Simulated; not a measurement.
# C (Fd-3m): Sn_C, q = 0, part 2 of 2

Wanted: the geometry of Sn_C at charge 0 in C (Fd-3m), and the states that it brings. We take a cell of 128 host atoms with 1 C taken out and 1 Sn put in.

Plane-wave PAW DFT, PBEsol; relaxation and single points of a defect supercell.

So far: The starting structure; Relaxing the atoms, PBEsol.

## (3) Levels and charges at this geometry

Level of this step: plane-wave PAW DFT, PBEsol; single point of a neutral defect supercell on the structure relaxed with PBEsol; PAW set soft_1.

Defect states can disperse in a cell of this size, so the energy is taken again at a 2×2×2 shifted mesh, on the relaxed structure. This run also reports how far each state near the gap is spread.

The sampling is now a 2×2×2 shifted mesh.

q0.point/input.yaml reads:

```yaml
crystal:
  checkpoint: "../q0.relax.run"
  host: checkpoint
basis:
  ecutwfc: 420
  xc_grid: 2
hamiltonian:
  xc: pbesol
  pseudopotentials: { kind: paw, paw: { folder: soft_1 }, xc_functional: pbe }
kpoints:
  mp_grid: { grid: [2, 2, 2], shift: [0.5, 0.5, 0.5] }
scf:
  occupations: { method: fermi_dirac, width: 0.01 }
  max_iter: 80
output:
  forces: true
  eigenvalues: true
  charged_corrections:
    epsilon: 5.87
    static_epsilon: 5.87
    defect_position: [0.5, 0.5, 0.5]
  eigenstates: { localisation: true }
  populations: true
  band_densities: [{ bands: [v1, v1] }, { bands: [c1, c1] }]
  write_density: true
  write_potential: true
  volumetric_format: npy
  elf: true
checkpoint:
  read: "../q0.relax.run"
  write: "../q0.point.run"
  compress: false
  write_wavefunctions: false
  write_every: 100000
```

On the command line:

```console
$ dft run input.yaml --threads 4 --pin off --max-ram 7536MiB --backend cpu --events-out ev --progress --plain --runs-dir out
```

Numbers of over 12 decimals in the logs are rounded to 6 here.

Output:

```text
[...]
crystal.checkpoint: the structure is that of <dir>, a `relax` run, at its step 6: its result, under pbesol at a charge of 0 e; 128 atoms read, 0 with a starting moment; crystal.structure_sha256 for this input is
[...]
Crystal: 128 atoms, lattice volume = 718.100 Å³
Basis set: ecut = 420 eV, 14163 PW (Γ), exchange–correlation on 144×144×144 points (8 copies of the dense FFT grid, shifted against one another)
Bands: 389, of which v1, the nominal top of the filled ones, is band 261 counted from 1 (260 counted from 0)
Symmetry: 1 space group operations
[...]
k-points: 4 of 8 (time reversal used)
[...]
iter 1 solved again at ethr=5.31e-6 eV; its pass at ethr=3.10e-3 eV (dr2=2.77e-2 eV) is discarded
[...]
SCF iter   6: F=-37263.124333 eV  HF=-37263.124333 eV  |F-HF|=1.32e-8  |Δ(HF+E_count)|=   5.12e-8  Δρ=2.47e-6  dr2=2.95e-8  ethr=1.92e-11  ⟨swp⟩=13.8  Hψ=9456  notcnv=0
SCF 1 converged in 6 iterations: F = -37263.124333 eV  dr2 = 2.95e-8
[...]
SCF converged after 6 iterations
Free energy (F): -37263.124333 eV
[...]
Internal energy: -37263.124333 eV  (E = F + TS)
E sigma→0 (E₀):  -37263.124333 eV
Fermi energy:    16.176352 eV
[...]
--- Forces (eV/Å), atoms counted from 1 ---
  atom   1  C      0.03343755     0.03488192     0.03496641
  atom   2  C     -0.03460489    -0.03260744    -0.03265623
  [... 50 atoms left out ...]
  atom  53  C      0.03322122     0.01447241     0.01302184
  atom  54  C      0.05369469    -0.02337626    -0.02529413
  atom  55  C     -0.01524033     0.07690241     0.08028194
  [... 21 atoms left out ...]
  atom  77  C      0.01137345     0.02956280     0.01389713
  atom  78  C     -0.02579439     0.05700427    -0.02293171
  atom  79  C      0.08513484    -0.01188650     0.08203943
  [... 4 atoms left out ...]
  atom  84  C     -0.02782826    -0.02286642     0.06300738
  atom  85  Sn     0.00690653     0.01111260     0.00826683
  atom  86  C     -0.08841952    -0.07982191    -0.07606904
  atom  87  C      0.05039941     0.04594884    -0.04735964
  [... 41 atoms left out ...]
  max |Σ_I F_I| component: 5.48e-5 eV/Å
--- Band table (eV) ---
[...]
[... further k-points left out ...]
--- Löwdin populations: 128 sites ---
  site symbol       q [e]
     0      C      3.9872
     1      C      3.9877
  [... 50 atoms left out ...]
    52      C      3.9878
    53      C      4.3178
    54      C      3.9878
  [... 21 atoms left out ...]
    76      C      3.9878
    77      C      4.3178
    78      C      3.9878
  [... 4 atoms left out ...]
    83      C      4.3178
    84     Sn     12.5164
    85      C      4.3165
    86      C      3.9880
  [... 41 atoms left out ...]
  spilling = 0.003263 (of n_electrons = 522.000000)
--- Band densities, each state counted as filled ---
  window                                       electrons  max residual (eV)  cut levels
  bands: [v1, v1]                               2.000000             1.9e-9           1
  bands: [c1, c1]                               2.000000             3.5e-4           1
```

Wall time 2 min (4 threads of Arm Neoverse V1, shared host); peak memory 4.8 GiB.

Under PBEsol at a 2×2×2 shifted mesh the largest force component on this structure is 0.09 eV/Å.

States next to the filling edge at the first k-point, on the run's own zero (eigenstates.tsv). The participation number counts the atoms that a state is spread over, of 128; bands count from 0.

```tsv
spin	band	energy (eV)	occupation	participation	largest share on	share
both	255	12.906	2.00	93.0	C86	0.05
both	256	13.281	2.00	73.6	C78	0.07
both	257	13.282	2.00	73.6	C84	0.06
both	258	13.806	2.00	14.8	C86	0.22
both	259	14.176	2.00	21.4	C78	0.16
both	260	14.176	2.00	21.4	C54	0.13
both	261	18.323	0.00	110.2	C83	0.02
both	262	18.324	0.00	110.2	C53	0.02
both	263	18.369	0.00	118.0	C43	0.02
both	264	18.422	0.00	116.7	C118	0.01
both	265	18.422	0.00	116.7	C88	0.01
```

Under PBEsol at the first k-point of a 2×2×2 shifted mesh, the highest filled state is spread over 21 of 128 atoms, and the lowest empty one, 4.15 eV above it, is spread over 110 of 128 atoms.

Löwdin populations of the atoms near the centre, and their excess over far atoms of the same element, which can also hold differences between inequivalent host sites (the log counts sites from 0):

```tsv
atom	distance from the centre (Å)	electrons	excess
Sn85	0.01	12.516	-
C54	1.87	4.318	0.330
C78	1.87	4.318	0.330
C84	1.88	4.318	0.330
C86	1.88	4.316	0.329
C55	2.58	3.988	0.000
C53	2.58	3.988	0.000
C79	2.58	3.988	0.000
```

Smooth density of the highest filled band in the ac plane at fractional y = 0.500, through the centre, with atoms of C and Sn within 0.45 Å of it.

Ten steps, logarithmic in the rise over the least value, from '_' (0.000 Å⁻³) to '@' (0.080 Å⁻³), each cell a mean:
```
####++..____..::::..____..--==--::::......----__..::----
**##++::______::::..______--====::..____..--==::____..--
++++====--::__..::::____....--====::______--====::____::
::--++####**==..----....::--::::----..____..--====::..__
__..++##%%%%##------::::--++==::::--::::..____::======::
::..::++**####**++--..__::--==--..::::::::..____::--==--
::::____..::++####==____..::++++--..____..::::____......
::::..__::==****++::------..--++==::______::::..______..
--::--::..==**++++**##****==::--==--::..__::::::..____::
--::++**++::==--**@@@@%%####++::::--==--::..::----::..::
==--==####**----++%%@@%%##%%**::::::==++++--::::======--
====::++####**++==++####**%%%%**++--::==++====--::==++==
--==--::==++==++**--==++==##%%%%##**--::::--++==::..----
..::::____....--++==..::--==**######++::__..----..____..
__::::..______::====..__::++##@@@@%%**--____......______
__..::....____..::------::::**@@@@%%++::::::--::....____
..__....::::::____..====++++==++####==++**++==----::::::
::..____..::::..____::--==++++--::==++####**==::..::::::
::::..________::::______..++**++--++****++##%%++::____..
..::..________..::..____::++####==::==--::**%%##++..____
__....________......______--**####--......++%%%%++::..__
..__........____............--****==::____--**##++====--
--____..::::::..__..::::--====::----::::::..::--==**####
++--..__..::::::..____....--====----::::::::__..==++**##
```
Columns run along a (10.1 Å), rows up along c (10.1 Å). Atoms in or near the plane, at fractional coordinates: C at (0.00, 0.00), C at (0.00, 0.25), C at (0.00, 0.50), C at (0.00, 0.75), C at (0.25, 0.00), C at (0.25, 0.25), C at (0.24, 0.50), C at (0.24, 0.76), C at (0.50, 0.00), C at (0.50, 0.24), Sn at (0.50, 0.50), C at (0.50, 0.75), C at (0.75, 0.00), C at (0.76, 0.24) and more.

Smooth density of the lowest empty band in the ac plane at fractional y = 0.500, through the centre, with atoms of C and Sn within 0.45 Å of it.

Values in units of 1e-3 Å⁻³, 13 rows by 16 columns, each cell a mean:
```
4.7 2.5 0.6 3.8 6.7 3.2 0.9 3.8 4.6 2.0 1.8 6.3 7.9 5.2 1.4 2.1
1.3 2.7 1.2 2.5 3.5 2.3 0.8 1.4 1.9 4.5 2.4 1.9 1.8 5.1 4.2 2.0
3.6 2.6 2.3 6.6 4.4 3.3 1.5 3.8 3.3 4.2 1.8 4.2 3.0 2.9 3.1 7.7
4.5 1.0 1.9 4.7 4.3 2.6 2.0 1.8 3.2 2.3 1.0 5.1 6.0 2.4 2.2 7.9
1.4 4.2 4.1 4.4 3.8 2.2 2.8 2.4 1.3 1.1 0.6 1.0 1.8 2.6 2.4 1.8
1.9 5.2 4.9 6.5 3.4 1.9 0.9 2.0 1.8 1.3 1.1 2.5 3.3 4.7 3.2 2.6
3.4 1.3 1.8 8.3 3.6 1.8 1.7 2.6 4.1 1.6 1.7 2.0 4.6 2.3 1.7 5.4
1.4 1.2 2.1 4.2 3.0 4.2 4.6 2.7 1.2 1.4 3.0 1.9 1.6 1.6 0.9 1.5
2.0 3.5 2.1 3.3 3.9 9.5 5.5 2.5 1.2 2.1 2.2 2.8 2.4 3.4 1.8 3.2
6.5 3.5 3.0 8.2 5.2 3.8 3.2 5.2 4.1 4.3 4.0 3.9 5.9 4.1 3.3 6.9
4.4 2.5 1.5 5.1 5.5 2.6 2.8 5.2 5.3 6.1 4.1 3.3 4.7 3.6 1.3 2.2
0.5 0.4 0.8 2.4 3.0 3.4 1.8 1.0 1.8 6.8 4.2 1.2 1.8 2.9 1.7 1.3
3.6 0.8 1.3 6.2 5.8 2.2 0.9 2.8 2.7 2.1 1.6 3.7 3.9 1.8 2.1 4.9
```
Columns run along a (10.1 Å), rows up along c (10.1 Å). Atoms in or near the plane, at fractional coordinates: C at (0.00, 0.00), C at (0.00, 0.25), C at (0.00, 0.50), C at (0.00, 0.75), C at (0.25, 0.00), C at (0.25, 0.25), C at (0.24, 0.50), C at (0.24, 0.76), C at (0.50, 0.00), C at (0.50, 0.24), Sn at (0.50, 0.50), C at (0.50, 0.75), C at (0.75, 0.00), C at (0.76, 0.24) and more.

Electrostatic potential energy in the ac plane at fractional y = 0.500, through the centre, with atoms of C and Sn within 0.45 Å of it. With pseudopotentials it is smooth inside the atoms' cores, unlike the true potential.

Values in eV, 13 rows by 16 columns, each cell a mean:
```
-24   2  13  -1 -24   2  13  -1 -24   1  13  -1 -25   1  13   0
  2  -4  11  11   4  -3  11  11   3  -4  11  12   4  -3  11  12
-14  -6   0 -25 -13  -6   2 -21 -18  -6   2 -20 -15  -7   1 -20
-33   2  11 -13 -30   5  12  -6 -31  -1  12 -10 -33   0  12 -11
  2   3  13  11   1   8  10   8   7   2  11  13   4   2  12  13
 -6 -11   1 -12  -5   3  -5  -6  -4  -1   4  -9  -8 -11   1  -9
-37   1   8 -25 -34   6   2   0  10  -7   9 -15 -39  -3   9 -20
 -2   5  14  11  -1   6  13   3  -6  -8  10  12   0   4  13  11
  0 -12   5   1   0 -11   6   5   6   2   9   5   2 -11   5   1
-34   0   6 -26 -34   1   6 -25 -31  -1   4 -23 -32   0   6 -26
-12   3  14   7 -12   4  14   5 -17   1  13   6 -17   0  14   7
  3  -9   8   9   3  -9   8   9   2  -8   9   9   4  -8   8   9
-24  -2   3 -26 -25  -2   3 -26 -25  -4   3 -26 -24  -3   2 -27
```
Columns run along a (10.1 Å; values clipped at the 3rd and 97th percentile), rows up along c (10.1 Å). Atoms in or near the plane, at fractional coordinates: C at (0.00, 0.00), C at (0.00, 0.25), C at (0.00, 0.50), C at (0.00, 0.75), C at (0.25, 0.00), C at (0.25, 0.25), C at (0.24, 0.50), C at (0.24, 0.76), C at (0.50, 0.00), C at (0.50, 0.24), Sn at (0.50, 0.50), C at (0.50, 0.75), C at (0.75, 0.00), C at (0.76, 0.24) and more.

From the caveats of place-levels on the PBEsol run of this state at a 2×2×2 shifted mesh, each cut to its opening words:

- charge 0: its alignment with the host at atomic sites is doubtful: the mean over the far sites moves by +0.0515 eV from their farther parts to their nearer, more than [...]

## (4) What came out

| Item | Value |
| --- | --- |
| charge | 0 |
| total moment | none, the run has no spin polarisation |
| energy gained in the first finished relaxation of this state as set up | 25.23 eV, from the randomly displaced start |
| largest displacement from the ideal sites | 0.34 Å |
| neighbours of Sn85 | C 1.87, C 1.87, C 1.87, C 1.88, C 2.58, C 2.58, C 2.58, C 2.59, C 2.59, C 2.59, C 2.59, C 2.59, C 2.59, C 2.59 Å |
| move of Sn85 off its site | 0.00 Å |
| highest filled state at the first k-point | spread over 21 of 128 atoms |
| lowest empty state at the first k-point | 4.15 eV above it, spread over 110 of 128 atoms |

**Reading.** At charge 0 the cell relaxes by 25.23 eV from its start (a figure that depends in part on that start) in its first finished relaxation; after the last one (PBEsol) atoms stand up to 0.34 Å from the ideal sites; at the first k-point the highest filled state is spread over 21 of 128 atoms and the lowest empty one lies 4.15 eV above it. place-levels (PBEsol) holds charge 0 at 0 μB, and puts (+1/0) at 0.00 eV (with band filling) and (0/−1) at 4.06 eV (with band filling) above the valence top, with a gap of 4.02 eV. The energy fell by 25.232 eV from the randomly displaced start; against the sites as typed, C86 ends farthest off, by 0.34 Å, once the mean shift is taken out. Keep in mind: PBEsol makes the gap too small and tends to spread out bound carriers; spin–orbit coupling, which can matter with heavy atoms, is left out.

[Logs are printed without paths, hosts, clocks, repeated set-up lines and the standing remarks that a program may print on its own settings, such as how far it seeks lower states.]

[Hosts, paths, dates, database ids (printed as entryN), source tags and the programs' standing remarks are cut or masked in the printed files.]

[A defect's name tells the site on which it was built; relaxed atoms can leave that site.]

[For some hosts the program warned that the k-mesh of the response run may be too coarse for force constants and the static dielectric constant; such warnings are not shown here.]
